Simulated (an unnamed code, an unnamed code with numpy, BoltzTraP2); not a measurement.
## CuI: Seebeck coefficient, 300 K against p-type doping, fitted and tested on a withheld row

System: CuI, 2 Cu and 2 I in the cell, space group P4/nmm. Cell as run: a = 3.957, b = 3.957, c = 6.181 Å, angles 90.0, 90.0, 90.0°, 4 atoms. From the study “CuI: band edges, effective masses and transport”.

Method: DFT LDA, scalar-relativistic, plane waves, PAW (unnamed code). Settings shared by all rows: cutoff 420 eV. Semilocal functionals usually give gaps that are too small, and light masses that are too light along with them. Spin–orbit coupling is left out, which can shift and split bands of the heavier elements.

Boltzmann transport in rigid bands with a constant relaxation time, without phonon drag. Mean of the diagonal.

Results; the value marked ? is withheld:

```csv
p-type doping (cm⁻³),"Seebeck coefficient, 300 K (μV/K)"
1.000e17,746.2
1.000e18,547.9
3.000e18,453.4
1.000e19,?
3.000e19,258.4
1.000e20,163.8
3.000e20,92.9
1.000e21,45.8
```

Q: Fit the rows given and predict the Seebeck coefficient, 300 K at p-type doping = 1.000e19 cm⁻³.

**Law.** For a non-degenerate semiconductor the Seebeck coefficient moves by (k/e) ln 10 = 198 μV/K for each decade of carriers, a straight line in log10 n. Only rows with |S| over 200 μV/K (a picked bound, near the onset of degeneracy) and past any maximum of |S| are used. In symbols, S = c0 + c1 log10 n, with Seebeck coefficient, 300 K in μV/K.

**Fit.** Least squares on 4 rows: the means are 18.2385 for log10 n and 501.475 for the value; the sums about the means are Sxx = 3.18153 and Sxy = -626.679. So c1 = Sxy/Sxx = -196.974 and c0 = 501.475 − c1 × 18.2385 = 4093.99.

```csv
p-type doping (cm⁻³),log10 n,computed,fit,computed − fit
1.000e17,17,746.2,745.43,0.77
1.000e18,18,547.9,548.46,-0.56
3.000e18,18.477,453.4,454.50,-1.10
3.000e19,19.477,258.4,257.53,0.87
```

The slope is -197 μV/K a decade, 99 % of the non-degenerate 198.

**Prediction.** At p-type doping = 1.000e19 cm⁻³, log10 n = 19, so the law predicts 351.48 μV/K. The computed value is 350.5 μV/K, 0.98 below the prediction (0.3 % of it). The row lies between fitted rows, so this is an interpolation. The miss is about equal to the rms residual of the fit, 0.85.

Wall times in the study that this comes from, which may hold more runs than are used here (unnamed code, LDA, CuI, 4 atoms, cutoff 420 eV), all on 2 threads of Arm Neoverse V2, shared host:

| run | k-mesh | dense mesh | runs | wall time |
| --- | --- | --- | --- | --- |
| SCF | 4×4×4 | – | 1 | 3.1 s |
| cell relaxation | 8×8×4 | – | 1 | 44 s |
| cell relaxation | 8×8×6 | – | 2 | 19 to 42 s each |
| SCF, dense-mesh levels and bands, from a saved state | 8×8×6 | 14×14×10 | 1 | 30 s |
| SCF and states at listed k-points, from a saved state | 8×8×6 | – | 3 | 8.6 to 27 s each |

[Launcher and loader lines and one remark on files are left out of these logs.]

[Logs are printed without paths, hosts, clocks, repeated set-up lines and the standing remarks that a program may print on its own settings, such as how far it seeks lower states.]

[Hosts, paths, dates, database ids (printed as entryN), source tags and the programs' standing remarks are cut or masked in the printed files.]
